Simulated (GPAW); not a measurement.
**A GW run on CdTe (F-43m) in GPAW, with inputs changed**

What do changed inputs do to GW on CdTe (F-43m)?

Method: LDA and many-body steps on it, plane waves, in GPAW 26.7.0.

The database entry behind the starting cell differs from later determinations by our own check (an axis about 1.1 % short against later determinations), so it need not match the best structure at ambient conditions.

## Step 1: Set-up

Symmetry: F-43m, No. 216, cubic system. The conventional cell has a = 6.410 Å, b = 6.410 Å, c = 6.410 Å, α = 90.00°, β = 90.00°, γ = 90.00°. Nearest to Cd lie 4 Te at 2.78 Å. Te has 4 Cd at 2.78 Å nearest. Farther neighbours and most contacts between anions are not listed.

Coordinates:

```xyz
2
Lattice="0.0000 3.2050 3.2050 3.2050 0.0000 3.2050 3.2050 3.2050 0.0000" Properties=species:S:1:pos:R:3 pbc="T T T"
Cd    0.0000    0.0000    0.0000
Te    1.6025    1.6025    1.6025
```

The cell and positions come from the Crystallography Open Database and are kept as given unless a step says otherwise. Spin-orbit coupling is left out unless a step names it.

## Step 2: Base

This step: GPAW 26.7.0; G0W0 on LDA, plane waves, PAW.

G0W0 replaces the xc potential by the self-energy, built once from these orbitals. Only a window of levels is corrected, while the sums run over the empty bands that the input names.

run.py

```python
import json
import numpy as np
from gpaw.mpi import world
from gpaw.response.g0w0 import G0W0

gw = G0W0('full.gpw',
    filename='gw',
    kpts=[0],
    bands=(7, 11),
    ecut=90,
    nbands=127,
    integrate_gamma='WS',
    ppa=True)
gw.calculate()
res = {mode: {k: v for k, v in r.items() if k != 'sigma_eskwn'}
       for mode, r in gw.all_results.items()}

if world.rank == 0:
    with open('result.json', 'w') as f:
        json.dump(res, f, default=lambda x: x.tolist())
```

On the command line:

```bash
$ mpirun -n 4 gpaw python run.py
```

Numbers of over 12 decimals in the logs are rounded to 6 here.

The program printed:

```text
Using integrator: PointIntegrator
FrequencyGridDescriptor(from 0.000+0.000j to 0.000+27.211j eV, 2 points)
Nonperiodic BCs:  [False False False]
Using integrator: PointIntegrator
FrequencyGridDescriptor(from 0.000+0.000j to 0.000+27.211j eV, 2 points)
Nonperiodic BCs:  [False False False]
  ___  _ _ _
 |   || | | |
 | | || | | |
 |__ ||_____|
 |___|

BZ k-points: Symmetries present (total): 24

  [... matrices ...]
64 k-points: 4 x 4 x 4 Monkhorst-Pack grid + [1/8,1/8,1/8]
8 k-points in the irreducible part of the Brillouin zone
       k-points in crystal coordinates                weights
   0:     0.00000000    0.00000000    0.00000000          1/64
   1:     0.25000000    0.25000000    0.00000000          6/64
   2:     0.25000000    0.25000000    0.25000000          8/64
   3:     0.50000000    0.25000000   -0.25000000          6/64
   4:     0.50000000    0.25000000    0.25000000         12/64
   5:     0.50000000    0.50000000    0.00000000          3/64
   6:     0.50000000    0.50000000    0.25000000         24/64
   7:     0.50000000    0.50000000    0.50000000          4/64

Distributing spins, k-points and bands (1 x 1 x 4) over 4 processes
Number of blocks: 1

Quasi particle states:
k-points (IBZ indices): [0]
Band range: (7, 11)
  [... matrices ...]
Computational parameters:
Plane wave cut-off: 90 eV
Number of bands: 127
Coulomb cutoff: None
Broadening: 0.1 eV

fxc modes: GW
Kernel: RPA
Using Godby-Needs plasmon-pole approximation:
  Fitting energy: i*E0, E0 = 1.000 Hartree
Summing all q:

Calculating screened Coulomb potential
No Coulomb truncation
FrequencyGridDescriptor(from 0.000+0.000j to 0.000+27.211j eV, 2 points)
Removing empty qpoint cache files...

Calculating chi0 body with:
    Ground state adapter containing:
    Number of spins: 1
    Number of kpoints: 64
    Number of irreducible kpoints: 8
    Number of completely occupied states: 9
    Number of partially occupied states: 9
    Occupied states memory: 1.8984375 M / cpu

    Linear response parametrization:
    q_c: [0.0, 0.0, 0.0]
    Number of frequency points: 2
    Planewave cutoff: 90.0
    Number of bands: 127
    Number of planewaves: 137
    Broadening (eta): 1e-06
    comm.size: 4
    kncomm.size: 4
    blockcomm.size: 1

    Memory estimate of potentially large arrays:
        chi0_wGG: 0.572784 M / cpu
Integrating chi0 body.

Symmetries of q_c:
    Direct symmetries (Uq -> q): 24
    Indirect symmetries (TUq -> q): 24
In total 48 allowed symmetries.

  [... matrices ...]
8 groups of equivalent kpoints. 87.5% reduction.

Integral kind: response function
Integrating chi0 head and wings.

Symmetries of q_c:
    Direct symmetries (Uq -> q): 24
    Indirect symmetries (TUq -> q): 24
In total 48 allowed symmetries.

  [... matrices ...]
8 groups of equivalent kpoints. 87.5% reduction.

Integral kind: response function wings

Calculating chi0 body with:
    Ground state adapter containing:
    Number of spins: 1
    Number of kpoints: 64
    Number of irreducible kpoints: 8
    Number of completely occupied states: 9
    Number of partially occupied states: 9
    Occupied states memory: 1.8984375 M / cpu

    Linear response parametrization:
[... the further q-points ...]

Results:
f:      Occupation numbers
eps:     KS-eigenvalues [eV]
vxc:     KS vxc [eV]
exx:     Exact exchange [eV]
sigma:   Self-energies [eV]
dsigma:  Self-energy derivatives
Z:       Renormalization factors
qp:      QP-energies [eV]

k-point 0 (0): (0.000, 0.000, 0.000)                GW
band       f     eps     vxc     exx   sigma  dsigma       Z      qp
                                                                   GW
   7   1.000   3.777 -16.571 -18.178   1.427  -0.263   0.792   3.636
   8   1.000   3.777 -16.571 -18.178   1.427  -0.263   0.792   3.636
   9   0.000   4.385 -13.972  -9.625  -3.374  -0.243   0.804   5.167
  10   0.000   8.267 -11.406  -6.804  -4.020  -0.254   0.797   8.731
```

Wall time 17 s (4 MPI ranks of Intel Xeon 6975P-C (Granite Rapids), shared host); peak memory 1.3 GiB; 69 s of CPU time.

Numbers from this step:

| Property | Result |
| --- | --- |
| G0W0 gap on the points computed | 1.531 eV |
| least direct G0W0 gap on the computed points | 1.531 eV |
| Z at the valence top | 0.7921 |
| Z at the conduction bottom | 0.8042 |
| starting gap on the mesh | 0.6080 eV |
| k of the valence top | 0, 0, 0 |
| k of the conduction bottom | 0, 0, 0 |

The gap on the mesh goes from 0.61 eV to 1.53 eV, a correction of +0.92 eV.

## Step 3: More bands than the file holds

run.py: that of step 2 with these lines changed.

```diff
@@ -9,4 +9,4 @@
     bands=(7, 11),
-    ecut=90,
-    nbands=127,
+    ecut=120,
+    nbands=2358,
     integrate_gamma='WS',
```

On the command line:

```bash
$ mpirun -n 4 gpaw python run.py
```

The program printed:

```text
Using integrator: PointIntegrator
FrequencyGridDescriptor(from 0.000+0.000j to 0.000+27.211j eV, 2 points)
Nonperiodic BCs:  [False False False]
Using integrator: PointIntegrator
FrequencyGridDescriptor(from 0.000+0.000j to 0.000+27.211j eV, 2 points)
Nonperiodic BCs:  [False False False]
  ___  _ _ _
 |   || | | |
 | | || | | |
 |__ ||_____|
 |___|

BZ k-points: Symmetries present (total): 24

  [... matrices ...]
64 k-points: 4 x 4 x 4 Monkhorst-Pack grid + [1/8,1/8,1/8]
8 k-points in the irreducible part of the Brillouin zone
       k-points in crystal coordinates                weights
   0:     0.00000000    0.00000000    0.00000000          1/64
   1:     0.25000000    0.25000000    0.00000000          6/64
   2:     0.25000000    0.25000000    0.25000000          8/64
[...]
6:     0.50000000    0.50000000    0.25000000         24/64
   7:     0.50000000    0.50000000    0.50000000          4/64

Distributing spins, k-points and bands (1 x 1 x 4) over 4 processes
Number of blocks: 1

Quasi particle states:
k-points (IBZ indices): [0]
Band range: (7, 11)
  [... matrices ...]
Computational parameters:
Plane wave cut-off: 120 eV
Number of bands: 2358
Coulomb cutoff: None
Broadening: 0.1 eV

fxc modes: GW
Kernel: RPA
Using Godby-Needs plasmon-pole approximation:
  Fitting energy: i*E0, E0 = 1.000 Hartree
Summing all q:

Calculating screened Coulomb potential
No Coulomb truncation
FrequencyGridDescriptor(from 0.000+0.000j to 0.000+27.211j eV, 2 points)
Removing empty qpoint cache files...

Calculating chi0 body with:
    Ground state adapter containing:
    Number of spins: 1
    Number of kpoints: 64
    Number of irreducible kpoints: 8
    Number of completely occupied states: 9
    Number of partially occupied states: 9
    Occupied states memory: 1.8984375 M / cpu

    Linear response parametrization:
    q_c: [0.0, 0.0, 0.0]
    Number of frequency points: 2
    Planewave cutoff: 120.0
    Number of bands: 2358
    Number of planewaves: 181
    Broadening (eta): 1e-06
    comm.size: 4
    kncomm.size: 4
    blockcomm.size: 1

    Memory estimate of potentially large arrays:
        chi0_wGG: 0.999786 M / cpu
Integrating chi0 body.

Symmetries of q_c:
    Direct symmetries (Uq -> q): 24
    Indirect symmetries (TUq -> q): 24
In total 48 allowed symmetries.

  [... matrices ...]
8 groups of equivalent kpoints. 87.5% reduction.

Integral kind: response function

--- the script ended with ---
AssertionError: Increase GS-nbands or decrease chi0-nbands!
```

Wall time 13 s (4 MPI ranks); peak memory 1.1 GiB.

The run stopped with an error after 13 s.

The program's words: AssertionError: Increase GS-nbands or decrease chi0-nbands!

The fault put into this input: more bands than the file holds.

## Step 4: Side by side

Times are wall times on 4 MPI ranks of Intel Xeon 6975P-C (Granite Rapids), shared host, good to a factor of about two.

| run | mesh | bands | screening cutoff (eV) | DFT gap (eV) | gap on the mesh (eV) | direct (eV) | time |
| --- | --- | --- | --- | --- | --- | --- | --- |
| base | 4×4×4 | 127 | 90 | 0.608 | 1.531 | 1.531 | 17 s |

## Step 5: Results

| Property | Result |
| --- | --- |
| base | 1.531 eV |
| known limits | not at the basis limit; no spin-orbit coupling; coarse k mesh |

What this shows: Bands and cutoff are finite, so the gap is not at the basis limit. The miss can reach some tenths of an eV and take either sign; the mesh is an error of its own. These stock PAW sets were not made for GW; the filled d or f shell of Te lies in the frozen core, which bears on start and correction. In the G0W0 run levels were corrected at 1 k point alone, so a gap called «on the mesh» is the least over those, and an edge elsewhere would be missed. The 4×4×4 mesh is coarse for this cell, which bears on the long-range parts of exchange and screening. The many-body steps are scalar-relativistic: spin-orbit coupling is not in them.

[Paths, hosts, dates, memory and timing lines, banners, echoed tables and standing remarks are left out of the program output.]

[Logs are printed without paths, hosts, clocks, repeated set-up lines and the standing remarks that a program may print on its own settings, such as how far it seeks lower states.]

[Runs of the session that timed out or met a known fault of the program may be left out.]

[Hosts, paths, dates, database ids (printed as entryN), source tags and the programs' standing remarks are cut or masked in the printed files.]
